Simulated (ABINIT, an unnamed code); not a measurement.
# Ho (P6_3/mmc): electron-phonon coupling, part 3 of 6

How strong is the electron-phonon coupling in Ho (P6_3/mmc)?

ABINIT 10.8.3; DFT PBEsol, scalar-relativistic, plane waves, PseudoDojo norm-conserving, 4f in core pseudopotentials (the lanthanide files made for PBE).

So far. Step 4 (Self-consistent run for the response): The cell stands at -0.54 GPa: the relaxation ran with a smoothed and higher cutoff, and the difference is a stress of the finite basis. Step 5 (Zone-centre response): The acoustic modes at Γ come out as far as 1.9 cm⁻¹ from zero, where they should vanish, a small numerical error. The relaxed cell has a = 3.518, c = 5.504 Å (conventional setting).

## 7. Dispersion

anaddb transforms the dynamical matrices to force constants and back along the path; points of the mesh come back as solved, but for the sum rule and, in polar crystals, the LO-TO term at Γ; the rest is interpolation.

Contents of anaddb.abi:

```
ddb_filepath "all_DDB"
output_file "anaddb.abo"
outdata_prefix "anaddb"
ifcflag 1
ngqpt 3 3 2
nqshft 1
q1shft 0.0 0.0 0.0
asr 1
chneut 0
dipdip 0
dipquad 0
quadquad 0
enunit 0
eivec 0
nph1l 93
qph1l 
    0.0 0.0 0.0 1.0
    0.05 0.0 0.0 1.0
    0.1 0.0 0.0 1.0
    0.15 0.0 0.0 1.0
    0.2 0.0 0.0 1.0
    0.25 0.0 0.0 1.0
    0.3 0.0 0.0 1.0
    0.35 0.0 0.0 1.0
    0.4 0.0 0.0 1.0
    0.45 0.0 0.0 1.0
    0.5 0.0 0.0 1.0
    0.48333333 0.03333333 0.0 1.0
    0.46666667 0.06666667 0.0 1.0
    0.45 0.1 0.0 1.0
    0.43333333 0.13333333 0.0 1.0
    0.41666667 0.16666667 0.0 1.0
    0.4 0.2 0.0 1.0
    0.38333333 0.23333333 0.0 1.0
    0.36666667 0.26666667 0.0 1.0
    0.35 0.3 0.0 1.0
    0.33333333 0.33333333 0.0 1.0
    0.3 0.3 0.0 1.0
    0.26666667 0.26666667 0.0 1.0
    0.23333333 0.23333333 0.0 1.0
    0.2 0.2 0.0 1.0
    0.16666667 0.16666667 0.0 1.0
    0.13333333 0.13333333 0.0 1.0
    0.1 0.1 0.0 1.0
    0.06666667 0.06666667 0.0 1.0
    0.03333333 0.03333333 0.0 1.0
    0.0 0.0 0.0 1.0
    0.0 0.0 0.05 1.0
    0.0 0.0 0.1 1.0
    0.0 0.0 0.15 1.0
    0.0 0.0 0.2 1.0
    0.0 0.0 0.25 1.0
    0.0 0.0 0.3 1.0
    0.0 0.0 0.35 1.0
    0.0 0.0 0.4 1.0
    0.0 0.0 0.45 1.0
    0.0 0.0 0.5 1.0
    0.05 0.0 0.5 1.0
    0.1 0.0 0.5 1.0
    0.15 0.0 0.5 1.0
    0.2 0.0 0.5 1.0
    0.25 0.0 0.5 1.0
    0.3 0.0 0.5 1.0
    0.35 0.0 0.5 1.0
    0.4 0.0 0.5 1.0
    0.45 0.0 0.5 1.0
    0.5 0.0 0.5 1.0
    0.48333333 0.03333333 0.5 1.0
    0.46666667 0.06666667 0.5 1.0
    0.45 0.1 0.5 1.0
    0.43333333 0.13333333 0.5 1.0
    0.41666667 0.16666667 0.5 1.0
    0.4 0.2 0.5 1.0
    0.38333333 0.23333333 0.5 1.0
    0.36666667 0.26666667 0.5 1.0
    0.35 0.3 0.5 1.0
    0.33333333 0.33333333 0.5 1.0
    0.3 0.3 0.5 1.0
    0.26666667 0.26666667 0.5 1.0
    0.23333333 0.23333333 0.5 1.0
    0.2 0.2 0.5 1.0
    0.16666667 0.16666667 0.5 1.0
    0.13333333 0.13333333 0.5 1.0
    0.1 0.1 0.5 1.0
    0.06666667 0.06666667 0.5 1.0
    0.03333333 0.03333333 0.5 1.0
    0.0 0.0 0.5 1.0
    0.5 0.0 0.5 1.0
    0.5 0.0 0.45 1.0
    0.5 0.0 0.4 1.0
    0.5 0.0 0.35 1.0
    0.5 0.0 0.3 1.0
    0.5 0.0 0.25 1.0
    0.5 0.0 0.2 1.0
    0.5 0.0 0.15 1.0
    0.5 0.0 0.1 1.0
    0.5 0.0 0.05 1.0
    0.5 0.0 0.0 1.0
    0.33333333 0.33333333 0.5 1.0
    0.33333333 0.33333333 0.45 1.0
    0.33333333 0.33333333 0.4 1.0
    0.33333333 0.33333333 0.35 1.0
    0.33333333 0.33333333 0.3 1.0
    0.33333333 0.33333333 0.25 1.0
    0.33333333 0.33333333 0.2 1.0
    0.33333333 0.33333333 0.15 1.0
    0.33333333 0.33333333 0.1 1.0
    0.33333333 0.33333333 0.05 1.0
    0.33333333 0.33333333 0.0 1.0
```

Contents of mrgddb.in:

```
all_DDB
merged
6
dfpt_gammao_DDB
dfpt_qo_DS1_DDB
dfpt_qo_DS2_DDB
dfpt_qo_DS3_DDB
dfpt_qo_DS4_DDB
dfpt_qo_DS5_DDB
```

The run is started by

```sh
$ mrgddb < mrgddb.in > mrgddb.log
$ OMP_NUM_THREADS=1 anaddb anaddb.abi > anaddb.log
```

Numbers of over 12 decimals in the logs are rounded to 6 here.

anaddb.abo, the main output file:

```text
[banners, grids, parts of the stress and lines that vanish by symmetry left out]
-outvars_anaddb: echo values of input variables ----------------------

 Flags :
[...]
Phonon wavevector (reduced coordinates) :  0.00000  0.00000  0.00000
 Phonon energies in Hartree :
[...]
Phonon frequencies in cm-1    :
-  0.000000E+00  0.000000E+00  0.000000E+00  6.480424E+01  6.480424E+01
-  1.130333E+02
[...]
Phonon wavevector (reduced coordinates) :  0.05000  0.00000  0.00000
 Phonon energies in Hartree :
[...]
Phonon frequencies in cm-1    :
-  1.086272E+01  1.102936E+01  1.617176E+01  6.593979E+01  6.633543E+01
-  1.131634E+02
[...]
Phonon wavevector (reduced coordinates) :  0.10000  0.00000  0.00000
 Phonon energies in Hartree :
[...]
Phonon frequencies in cm-1    :
-  2.114035E+01  2.153868E+01  3.184222E+01  6.907708E+01  7.049042E+01
-  1.134500E+02
[...]
Phonon wavevector (reduced coordinates) :  0.15000  0.00000  0.00000
 Phonon energies in Hartree :
[...]
Phonon frequencies in cm-1    :
-  3.032633E+01  3.107620E+01  4.654210E+01  7.354771E+01  7.623891E+01
-  1.136261E+02
[...]
Phonon wavevector (reduced coordinates) :  0.20000  0.00000  0.00000
 Phonon energies in Hartree :
[...]
Phonon frequencies in cm-1    :
-  3.805718E+01  3.931747E+01  5.986467E+01  7.856749E+01  8.247771E+01
-  1.133715E+02
[...]
Phonon wavevector (reduced coordinates) :  0.25000  0.00000  0.00000
 Phonon energies in Hartree :
[...]
Phonon frequencies in cm-1    :
-  4.415099E+01  4.610361E+01  7.149097E+01  8.345666E+01  8.834664E+01
-  1.124430E+02
  Phonon wavevector (reduced coordinates) :  0.30000  0.00000  0.00000
 Phonon energies in Hartree :
[...]
Phonon frequencies in cm-1    :
-  4.861357E+01  5.144404E+01  8.120552E+01  8.773626E+01  9.330043E+01
-  1.107826E+02
  Phonon wavevector (reduced coordinates) :  0.35000  0.00000  0.00000
 Phonon energies in Hartree :
[...]
Phonon frequencies in cm-1    :
-  5.161321E+01  5.546879E+01  8.890005E+01  9.113545E+01  9.705831E+01
-  1.085796E+02
  Phonon wavevector (reduced coordinates) :  0.40000  0.00000  0.00000
 Phonon energies in Hartree :
[...]
Phonon frequencies in cm-1    :
-  5.342588E+01  5.832882E+01  9.354960E+01  9.456740E+01  9.950938E+01
-  1.062768E+02
  Phonon wavevector (reduced coordinates) :  0.45000  0.00000  0.00000
 Phonon energies in Hartree :
[...]
Phonon frequencies in cm-1    :
-  5.435436E+01  6.008534E+01  9.497565E+01  9.828897E+01  1.006067E+02
-  1.044926E+02
  Phonon wavevector (reduced coordinates) :  0.50000  0.00000  0.00000
 Phonon energies in Hartree :
[...]
Phonon frequencies in cm-1    :
-  5.463419E+01  6.068679E+01  9.544541E+01  1.000786E+02  1.004118E+02
-  1.038142E+02
  Phonon wavevector (reduced coordinates) :  0.48333  0.03333  0.00000
 Phonon energies in Hartree :
[...]
Phonon frequencies in cm-1    :
-  5.519912E+01  6.093803E+01  9.488293E+01  1.003420E+02  1.004879E+02
-  1.035381E+02
  Phonon wavevector (reduced coordinates) :  0.46667  0.06667  0.00000
 Phonon energies in Hartree :
[...]
Phonon frequencies in cm-1    :
-  5.682881E+01  6.168673E+01  9.356423E+01  1.001356E+02  1.013579E+02
-  1.027174E+02
  Phonon wavevector (reduced coordinates) :  0.45000  0.10000  0.00000
 Phonon energies in Hartree :
[...]
Phonon frequencies in cm-1    :
-  5.934655E+01  6.291778E+01  9.191104E+01  9.980120E+01  1.013751E+02
-  1.022979E+02
[...]
Phonon wavevector (reduced coordinates) :  0.10000  0.00000  0.50000
 Phonon energies in Hartree :
[...]
Phonon frequencies in cm-1    :
-  5.207008E+01  5.207008E+01  5.424622E+01  5.424622E+01  8.464305E+01
-  8.464305E+01
  Phonon wavevector (reduced coordinates) :  0.15000  0.00000  0.50000
 Phonon energies in Hartree :
[...]
Phonon frequencies in cm-1    :
-  5.649109E+01  5.649109E+01  5.960580E+01  5.960580E+01  8.624879E+01
-  8.624879E+01
  Phonon wavevector (reduced coordinates) :  0.20000  0.00000  0.50000
 Phonon energies in Hartree :
[...]
Phonon frequencies in cm-1    :
-  6.116245E+01  6.116245E+01  6.351564E+01  6.351564E+01  8.971769E+01
-  8.971769E+01
  Phonon wavevector (reduced coordinates) :  0.25000  0.00000  0.50000
 Phonon energies in Hartree :
[...]
Phonon frequencies in cm-1    :
-  6.539919E+01  6.539919E+01  6.540788E+01  6.540788E+01  9.479927E+01
-  9.479927E+01
  Phonon wavevector (reduced coordinates) :  0.30000  0.00000  0.50000
 Phonon energies in Hartree :
[...]
Phonon frequencies in cm-1    :
-  6.600207E+01  6.600207E+01  6.884725E+01  6.884725E+01  1.002836E+02
-  1.002836E+02
  Phonon wavevector (reduced coordinates) :  0.35000  0.00000  0.50000
 Phonon energies in Hartree :
[...]
Phonon frequencies in cm-1    :
-  6.609097E+01  6.609097E+01  7.135573E+01  7.135573E+01  1.051418E+02
-  1.051418E+02
[...]
Phonon wavevector (reduced coordinates) :  0.33333  0.33333  0.05000
 Phonon energies in Hartree :
[...]
Phonon frequencies in cm-1    :
-  7.674156E+01  7.674156E+01  8.531261E+01  8.531261E+01  9.650604E+01
-  1.056083E+02
  Phonon wavevector (reduced coordinates) :  0.33333  0.33333  0.00000
 Phonon energies in Hartree :
[...]
Phonon frequencies in cm-1    :
-  8.048097E+01  8.048097E+01  8.178127E+01  8.178127E+01  9.649884E+01
-  1.057103E+02
-
```

Read from the output:

- lowest frequency on the path: 0 cm⁻¹

Anaddb. Phonon branches along the path, in cm⁻¹:

```csv
point,branch 1,branch 2,branch 3,branch 4,branch 5,branch 6
Γ,0,0,0,65,65,113
halfway,44,46,72,84,88,112
M,55,61,95,100,100,104
halfway,66,67,88,97,99,104
K,80,80,82,82,96,106
halfway,48,57,66,90,90,109
Γ,0,0,0,65,65,113
halfway,26,26,47,61,61,106
A,48,48,48,48,84,84
halfway,65,65,65,65,95,95
L,66,66,74,74,112,112
halfway,54,54,88,88,110,110
H,47,47,99,99,105,105
halfway,58,58,76,76,97,97
A,48,48,48,48,84,84
jump to L,66,66,74,74,112,112
halfway,58,60,85,89,106,111
M,55,61,95,100,100,104
jump to H,47,47,99,99,105,105
halfway,59,59,97,98,98,103
K,80,80,82,82,96,106
```

The phonon branches as a text plot (rows in cm⁻¹):

```
    111 |*****           *******          ***            **
    106 |     **   ****         *       **   *****       ***   **
    102 |      ****    **              *          *        ****
     97 |     * *********        *    *       ***  *        *****
     92 |    ***  *      *                   *      *      *   *
     88 |    **    ** *  *        *  *           *   *    *     *
     83 |   **      ***   *        **       *     *   *****
     78 |  **       * **   *      *        *             *      *
     73 |  *        * * *  **           ***        *
     69 |**        *   * *  **         *            *          *
     64 |*        *     *    *** *    ******         *   *
     59 |   *  ***       **     *    *             **    ****
     54 |     ****               *  **      *    **  **    ** *
     50 |    **          * *      **         ** *      **    *
     45 |  *              *     * *            *
     40 |   *             *
     36 |                  **    *
     31 | **               *
     26 |                       *
     21 | *                 *  *
     17 |*                   *
     12 |*                   * *
      7 |
      2 |                     *
         Γ      M    K        Γ   A       L    H       A|L M|H  K
```

All branches are real along the path.

## 8. Sums over the zone

Sums over the zone need many more wavevectors than were solved, so the interpolation is sampled on a dense mesh.

Contents of anaddb.abi:

```
ddb_filepath "all_DDB"
output_file "anaddb.abo"
outdata_prefix "anaddb"
ifcflag 1
ngqpt 3 3 2
nqshft 1
q1shft 0.0 0.0 0.0
asr 1
chneut 0
dipdip 0
dipquad 0
quadquad 0
prtdos 2
ng2qpt 15 15 8
dosdeltae 4.5563e-06
ntemper 11
temperinc 100.0
tempermin 0.0
```

The run is started by

```sh
$ OMP_NUM_THREADS=1 anaddb anaddb.abi > anaddb.log
```

anaddb.abo, the main output file:

```text
-outvars_anaddb: echo values of input variables ----------------------

 Flags :
     ifcflag         1
 Miscellaneous information :
         asr         1
      chneut         0
 Interatomic Force Constants Inputs :
      dipdip         0
     dipquad         0
    quadquad         0
      ifcana         0
      ifcout         0
 Description of grid 1 :
        brav         1
       ngqpt         3         3         2
      nqshft         1
      q1shft
                     0.00000000E+00  0.00000000E+00  0.00000000E+00
 Phonon DOS information :
   dosdeltae  4.55630000E-06
    dossmear  4.55633525E-06
 Description of grid 2 (Fourier interp. or BZ sampling):
      ng2qpt        15        15         8
      ngrids         4
      q2shft         0.00000000E+00  0.00000000E+00  0.00000000E+00

================================================================================

 read the DDB information and perform some checks

  ==== Info on the Cryst% object ====
 Real(R)+Recip(G) space primitive vectors, cartesian coordinates (Bohr,Bohr^-1):
 R(1)=  6.6472613  0.0000000  0.0000000  G(1)=  0.1504379  0.0868554  0.0000000
 R(2)= -3.3236306  5.7566971  0.0000000  G(2)=  0.0000000  0.1737107  0.0000000
 R(3)=  0.0000000  0.0000000 10.4016940  G(3)=  0.0000000  0.0000000  0.0961382
 Unit cell volume ucvol=  3.9803403E+02 bohr^3
 Angles (23,13,12)=  9.00000000E+01  9.00000000E+01  1.20000000E+02 degrees
 Time-reversal symmetry is present
 Reduced atomic positions [iatom, xred, symbol]:
    1)    0.3333333  0.6666667  0.2500000  Ho
    2)    0.6666667  0.3333333  0.7500000  Ho

 DDB file with 6 blocks has been read.

================================================================================

 Calculation of the interatomic forces

       Homogeneous q point set in the B.Z.
 Grid q points  :       18
  1)   0.00000000E+00  0.00000000E+00  0.00000000E+00
  2)   3.33333333E-01  0.00000000E+00  0.00000000E+00
  3)  -3.33333333E-01  0.00000000E+00  0.00000000E+00
  4)   0.00000000E+00  3.33333333E-01  0.00000000E+00
  5)   3.33333333E-01  3.33333333E-01  0.00000000E+00
  6)  -3.33333333E-01  3.33333333E-01  0.00000000E+00
  7)   0.00000000E+00 -3.33333333E-01  0.00000000E+00
  8)   3.33333333E-01 -3.33333333E-01  0.00000000E+00
  9)  -3.33333333E-01 -3.33333333E-01  0.00000000E+00
 10)   0.00000000E+00  0.00000000E+00  5.00000000E-01
 11)   3.33333333E-01  0.00000000E+00  5.00000000E-01
 12)  -3.33333333E-01  0.00000000E+00  5.00000000E-01
 13)   0.00000000E+00  3.33333333E-01  5.00000000E-01
 14)   3.33333333E-01  3.33333333E-01  5.00000000E-01
 15)  -3.33333333E-01  3.33333333E-01  5.00000000E-01
 16)   0.00000000E+00 -3.33333333E-01  5.00000000E-01
 17)   3.33333333E-01 -3.33333333E-01  5.00000000E-01
 18)  -3.33333333E-01 -3.33333333E-01  5.00000000E-01

 The interatomic forces have been obtained

================================================================================

 Calculation of phonon density of states

 Average speed of sound partial sums:     0.9371454240E-03 (at units)
-                                   =           2.0502 [km/s]

 Debye frequency from partial sums:     0.4965739257E-03 (Ha)
-                                 =     0.3267299474E+01 (THz)
-Debye temperature from partial sums:     0.1568056437E+03 (K)

 Average speed of sound:     0.1024244227E-02 (at units)
-                      =           2.2407 [km/s]

 Debye frequency from DOS:     0.5427257749E-03 (Ha)
-                        =     0.3570964054E+01 (THz)
-Debye temperature from DOS:     0.1713792450E+03 (K)

-
```

Read from the output:

```yaml
share_of_modes_beyond_3i_cm_minus1_on_the_dense_interpolated_mesh: 0
zero_point_energy_per_atom: 14.64 meV
heat_capacity_at_300_k: 24.63 J/(mol atoms K)
vibrational_entropy_at_300_k: 50.49 J/(mol atoms K)
```

Tetrahedra. Table of phonon density of states by wavenumber; read off at these points:

```csv
wavenumber (cm⁻¹),phonon density of states (1/cm⁻¹/cell)
0.0,0
5.0,9.0e-5
10.0,3.6e-4
15.0,0.00114
20.0,0.00257
25.0,0.00451
30.0,0.00721
35.0,0.0109
40.0,0.0168
45.0,0.0274
50.0,0.0991
55.0,0.108
60.0,0.0865
65.0,0.0797
70.0,0.0602
75.0,0.0816
80.0,0.0896
83.0,0.0966
85.0,0.0835
90.0,0.0805
95.0,0.0926
100.0,0.0950
105.0,0.136
107.0,0.175
110.0,0.0837
115.0,0
```

Harmonic thermodynamic functions per atom, summed over the density of states scaled to three modes an atom; melting is ignored. Thermodynamic functions:

```csv
T (K),F_vib (meV/atom),S (J/mol-atom/K),C_V (J/mol-atom/K)
0,14.64,0,0
50,12.82,10.55,16.48
100,3.55,24.3,22.31
200,-30.92,40.57,24.24
300,-78.45,50.49,24.63
400,-134.6,57.6,24.77
500,-197.3,63.13,24.83
600,-265.1,67.66,24.86
700,-337.3,71.5,24.89
800,-413.2,74.82,24.9
900,-492.3,77.75,24.91
1000,-574.2,80.38,24.91
```

At 300 K the heat capacity has reached 99 % of the Dulong-Petit value.

## 9. Levels on a dense mesh

The coupling is a sum over pairs of states at the Fermi level and needs a much denser mesh than the density does.

Contents of nscf.abi:

```
# bands on a dense mesh
iscf -2
getden_filepath "gso_DEN"
tolwfr 1.0d-16
nbdbuf 2
prtwf 1

# basis, mesh and filling
ecut 21.0
ixc -116133
ngkpt 18 18 12
nshiftk 1
shiftk 0.0 0.0 0.0
istwfk *1
occopt 7
tsmear 0.01
nband 18
nstep 100
diemac 1000000.0
prtebands 0
prtgsr 0

# cell and atoms
acell 3*1.0 Angstrom
rprim 
    3.517579182 0.0 0.0
    -1.758789591 3.046312932 0.0
    0.0 0.0 5.504339394
ntypat 1
znucl 67
natom 2
typat 1 1
xred 
    1/3 2/3 0.25
    2/3 1/3 0.75
pp_dirpath "./pseudo"
pseudos "Ho.upf"
```

The run is started by

```sh
$ OMP_NUM_THREADS=1 mpirun -n 4 abinit nscf.abi > nscf.log
```

nscf.abo, the main output file:

```text
[banners, grids, parts of the stress and lines that vanish by symmetry left out]
- input  file    -> nscf.abi
- output file    -> nscf.abo
- root for input  files -> nscfi
[...]
Symmetries : space group P6_3/m m c (#194); Bravais hP (primitive hexag.)
[...]
mpw =        1854          nfft =       40500          nkpt =         259
[...]
== DATASET  1 ==================================================================
[...]
cutoff_energies: {ecut:  21.0, pawecutdg:  -1.0, }
[...]
-outvars: echo values of variables after computation
            acell      1.8897261259E+00  1.8897261259E+00  1.8897261259E+00 Bohr
================================================================================
```

(Continued in part 4 of 6.)

[Host names and launcher messages were left out of these logs when they were recorded.]

[Logs are printed without paths, hosts, clocks, repeated set-up lines and the standing remarks that a program may print on its own settings, such as how far it seeks lower states.]

[Hosts, paths, dates, database ids (printed as entryN), source tags and the programs' standing remarks are cut or masked in the printed files.]
